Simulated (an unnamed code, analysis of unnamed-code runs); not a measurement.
## Moving an added hole between Br sites in LaBr3 (P6_3/m)

Aim: the energy barrier that a trapped hole meets when it moves from one Br atom to another one nearby in LaBr3 (P6_3/m). The model is a cell of 72 host atoms.

Program: the unnamed code. Level of theory: plane-wave PAW DFT, PBEsol+U; relaxation of all atoms of a supercell at fixed charge in a uniform background; PAW set soft_1. Results are calculated unless marked as measured.

## (1) Starting point

The cell holds 72 atoms: 18 La and 54 Br. Cell: a = 13.725 Å, b = 13.725 Å, c = 13.354 Å, α = 90.0°, β = 90.0°, γ = 120.0°. It derives from LaBr3 (space group P6_3/m). Nearest the centre at fractional (0.500, 0.500, 0.500): Br47 at 1.77 Å, Br44 at 1.77 Å, La27 at 2.54 Å, La29 at 2.54 Å, Br32 at 3.14 Å, Br38 at 3.14 Å, Br71 at 3.61 Å, Br20 at 3.61 Å.

Hubbard terms: Br p 6.0 eV. They were chosen, not fitted, to curb self-interaction in the shells named, the trial site's among them. The two sites are Br47 and Br44. The cell's shortest repeat is 13.4 Å.

## (2) The cell without the carrier

The neutral cell is relaxed first, from small random displacements, so that bond lengths and moments with the carrier can be set beside those of a relaxed cell without it.

The input, neutral.relax/input.yaml:

```yaml
crystal:
  lattice:
    - [11.88624184, 6.86252498, 0.0]
    - [-11.88624189, 6.8625249, 0.0]
    - [0.0, 0.0, 13.35366085]
  atoms:
    - { symbol: La, position: [0.0, 0.333333, 0.25] }
    - { symbol: La, position: [0.333333, 0.0, 0.25] }
    - { symbol: La, position: [0.666667, 0.666667, 0.25] }
    - { symbol: La, position: [0.0, 0.666667, 0.083333] }
    - { symbol: La, position: [0.333333, 0.333333, 0.083333] }
    - { symbol: La, position: [0.666667, 0.0, 0.083333] }
    - { symbol: Br, position: [0.104732, 0.595307, 0.25] }
    - { symbol: Br, position: [0.438066, 0.261974, 0.25] }
    - { symbol: Br, position: [0.771399, 0.928641, 0.25] }
    - { symbol: Br, position: [0.176092, 0.438066, 0.083333] }
    - { symbol: Br, position: [0.509425, 0.104732, 0.083333] }
    - { symbol: Br, position: [0.842759, 0.771399, 0.083333] }
    - { symbol: Br, position: [0.228601, 0.071359, 0.083333] }
    - { symbol: Br, position: [0.561934, 0.738026, 0.083333] }
    - { symbol: Br, position: [0.895268, 0.404693, 0.083333] }
    - { symbol: Br, position: [0.157241, 0.228601, 0.25] }
    - { symbol: Br, position: [0.490575, 0.895268, 0.25] }
    - { symbol: Br, position: [0.823908, 0.561934, 0.25] }
    - { symbol: Br, position: [0.071359, 0.842759, 0.25] }
    - { symbol: Br, position: [0.404693, 0.509425, 0.25] }
    - { symbol: Br, position: [0.738026, 0.176092, 0.25] }
    - { symbol: Br, position: [0.261974, 0.823908, 0.083333] }
    - { symbol: Br, position: [0.595307, 0.490575, 0.083333] }
    - { symbol: Br, position: [0.928641, 0.157241, 0.083333] }
    - { symbol: La, position: [0.0, 0.333333, 0.583333] }
    - { symbol: La, position: [0.333333, 0.0, 0.583333] }
    - { symbol: La, position: [0.666667, 0.666667, 0.583333] }
    - { symbol: La, position: [0.0, 0.666667, 0.416667] }
    - { symbol: La, position: [0.333333, 0.333333, 0.416667] }
    - { symbol: La, position: [0.666667, 0.0, 0.416667] }
    - { symbol: Br, position: [0.104732, 0.595307, 0.583333] }
    - { symbol: Br, position: [0.438066, 0.261974, 0.583333] }
    - { symbol: Br, position: [0.771399, 0.928641, 0.583333] }
    - { symbol: Br, position: [0.176092, 0.438066, 0.416667] }
    - { symbol: Br, position: [0.509425, 0.104732, 0.416667] }
    - { symbol: Br, position: [0.842759, 0.771399, 0.416667] }
    - { symbol: Br, position: [0.228601, 0.071359, 0.416667] }
    - { symbol: Br, position: [0.561934, 0.738026, 0.416667] }
    - { symbol: Br, position: [0.895268, 0.404693, 0.416667] }
    - { symbol: Br, position: [0.157241, 0.228601, 0.583333] }
    - { symbol: Br, position: [0.490575, 0.895268, 0.583333] }
    - { symbol: Br, position: [0.823908, 0.561934, 0.583333] }
    - { symbol: Br, position: [0.071359, 0.842759, 0.583333] }
    - { symbol: Br, position: [0.404693, 0.509425, 0.583333] }
    - { symbol: Br, position: [0.738026, 0.176092, 0.583333] }
    - { symbol: Br, position: [0.261974, 0.823908, 0.416667] }
    - { symbol: Br, position: [0.595307, 0.490575, 0.416667] }
    - { symbol: Br, position: [0.928641, 0.157241, 0.416667] }
    - { symbol: La, position: [0.0, 0.333333, 0.916667] }
    - { symbol: La, position: [0.333333, 0.0, 0.916667] }
    - { symbol: La, position: [0.666667, 0.666667, 0.916667] }
    - { symbol: La, position: [0.0, 0.666667, 0.75] }
    - { symbol: La, position: [0.333333, 0.333333, 0.75] }
    - { symbol: La, position: [0.666667, 0.0, 0.75] }
    - { symbol: Br, position: [0.104732, 0.595307, 0.916667] }
    - { symbol: Br, position: [0.438066, 0.261974, 0.916667] }
    - { symbol: Br, position: [0.771399, 0.928641, 0.916667] }
    - { symbol: Br, position: [0.176092, 0.438066, 0.75] }
    - { symbol: Br, position: [0.509425, 0.104732, 0.75] }
    - { symbol: Br, position: [0.842759, 0.771399, 0.75] }
    - { symbol: Br, position: [0.228601, 0.071359, 0.75] }
    - { symbol: Br, position: [0.561934, 0.738026, 0.75] }
    - { symbol: Br, position: [0.895268, 0.404693, 0.75] }
    - { symbol: Br, position: [0.157241, 0.228601, 0.916667] }
    - { symbol: Br, position: [0.490575, 0.895268, 0.916667] }
    - { symbol: Br, position: [0.823908, 0.561934, 0.916667] }
    - { symbol: Br, position: [0.071359, 0.842759, 0.916667] }
    - { symbol: Br, position: [0.404693, 0.509425, 0.916667] }
    - { symbol: Br, position: [0.738026, 0.176092, 0.916667] }
    - { symbol: Br, position: [0.261974, 0.823908, 0.75] }
    - { symbol: Br, position: [0.595307, 0.490575, 0.75] }
    - { symbol: Br, position: [0.928641, 0.157241, 0.75] }
basis:
  ecutwfc: 420
  xc_grid: 2
hamiltonian:
  xc: pbesol
  hubbard:
    sites: [{ species: Br, l: p, u_eff: 6.0 }]
    projectors: ortho-atomic
  pseudopotentials: { kind: paw, paw: { folder: soft_1 }, xc_functional: pbe }
kpoints:
  mp_grid: { grid: [1, 1, 1] }
scf:
  occupations: { method: fermi_dirac, width: 0.01 }
  max_iter: 120
  lower_state_search: "off"
output:
  forces: true
relax:
  f_tol: 0.02
  max_steps: 70
  random_displacement: { amplitude: 0.04, seed: 5403 }
checkpoint:
  write: "../neutral.relax.run"
  compress: false
  write_wavefunctions: true
  write_every: 100000
```

Launch:

```bash
$ dft run input.yaml --threads 8 --pin off --max-ram 17899MiB --backend cpu --events-out ev --progress --plain --runs-dir out
```

Numbers of over 12 decimals in the logs are rounded to 6 here.

Log:

```text
[... repeated set-up lines and file paths are left out, and long positions are rounded to six places ...]
Engine: dft, aarch64-unknown-linux-gnu
Pseudopotentials: kind: paw
Pseudopotential: La, paw, valence charge 11, recommended cutoff 420 eV (normal), soft_1/La.paw
Pseudopotential: Br, paw, valence charge 7, recommended cutoff 420 eV (normal), soft_1/Br.paw
Functional definition: PBEsol
  exchange = pbesol_x
  correlation = pbesol_c
Crystal: 72 atoms, lattice volume = 2178.506 Å³
Basis set: ecut = 420 eV, 42501 PW (Γ), exchange–correlation on 192×192×180 points (8 copies of the dense FFT grid, shifted against one another)
Bands: 360, of which v1, the nominal top of the filled ones, is band 288 counted from 1 (287 counted from 0)
Symmetry: 1 space group operations
k-points: 1
Non-local potential: La, projectors of the file, l = 0: 3, l = 1: 2, l = 2: 2, l = 3: 3
Non-local potential: Br, projectors of the file, l = 0: 2, l = 1: 2, l = 2: 2
PAW form: soft (Blöchl's): semilocal exchange-correlation on the pseudo side does not see the compensation charge
PAW frozen core: La, regenerated for the run's functional, and the local potential with it (the file was generated under x = pbe(κ = 0.804, μ = 0.219515), c = pbe(β = 0.066725))
PAW frozen core: Br, regenerated for the run's functional, and the local potential with it (the file was generated under x = pbe(κ = 0.804, μ = 0.219515), c = pbe(β = 0.066725))
PAW one-centre angular grid: La, 590 points (default); XC on 64 Gauss nodes
PAW one-centre angular grid: Br, 110 points (default); XC on 64 Gauss nodes
[...]
[... 2 atoms left out ...]
  atom  32  Br    -0.00251513     0.00338934     0.00071775
  [... 5 atoms left out ...]
  atom  38  Br     0.00618884    -0.00274689    -0.00384805
  [... 5 atoms left out ...]
  atom  44  Br     0.00424409    -0.00161574     0.00265430
  [... 2 atoms left out ...]
  atom  47  Br    -0.00345382     0.00340824    -0.00199084
  [... 5 atoms left out ...]
  atom  53  La     0.00212433    -0.00607188     0.00593550
  [... 17 atoms left out ...]
  atom  71  Br     0.00172834     0.00253384     0.00051662
  [... 1 atom left out ...]
  max |Σ_I F_I| component: 5.92e-5 eV/Å
--- Band table (eV) ---
  k-point 0: bands = ["-28.0883", "-28.0837", "-28.0829", "-28.0784", [... 352 left out ...] "6.5212", "6.5285", "6.5301", "6.5302"]
Occupation matrices written to <dir>
--- Relaxed structure (4 steps of the walk, 4 accepted, 0 SCFs on fresh bases) ---
  F+E_penalty+E_count = -258732.47551498 eV   max|allowed force component| = 8.301e-3 eV/Å
  atoms:
    - { symbol: La, position: [-0.000805, 0.333307, 0.250223] }
    - { symbol: La, position: [0.332775, 0.000104, 0.250072] }
    - { symbol: La, position: [0.666059, 0.666635, 0.250205] }
[...]
- { symbol: Br, position: [0.403065, 0.510873, 0.250237] }
[...]
- { symbol: La, position: [0.665894, 0.666579, 0.583490] }
    [... 1 atom left out ...]
    - { symbol: La, position: [0.332557, 0.333263, 0.416844] }
[...]
- { symbol: Br, position: [0.439562, 0.262700, 0.583523] }
[...]
- { symbol: Br, position: [0.558921, 0.737245, 0.416827] }
    [... 5 atoms left out ...]
    - { symbol: Br, position: [0.402989, 0.510957, 0.583360] }
    [... 2 atoms left out ...]
    - { symbol: Br, position: [0.595477, 0.488953, 0.416910] }
    [... 5 atoms left out ...]
    - { symbol: La, position: [0.332575, 0.333426, 0.750101] }
    [... 17 atoms left out ...]
    - { symbol: Br, position: [0.595380, 0.488981, 0.750082] }
    [... 1 atom left out ...]
[key lines of the parts left out:]
SCF converged after 3 iterations
Free energy (F): -258732.475515 eV
Fermi energy:    4.545144 eV
```

Wall time 76 s (8 threads of Arm Neoverse V1, shared host); peak memory 2.8 GiB; 9.6 min of CPU time.

The largest displacement from an ideal site is 0.032 Å.

[end of part 1 of 3]

[Logs are printed without paths, hosts, clocks, repeated set-up lines and the standing remarks that a program may print on its own settings, such as how far it seeks lower states.]

[Hosts, paths, dates, database ids (printed as entryN), source tags and the programs' standing remarks are cut or masked in the printed files.]
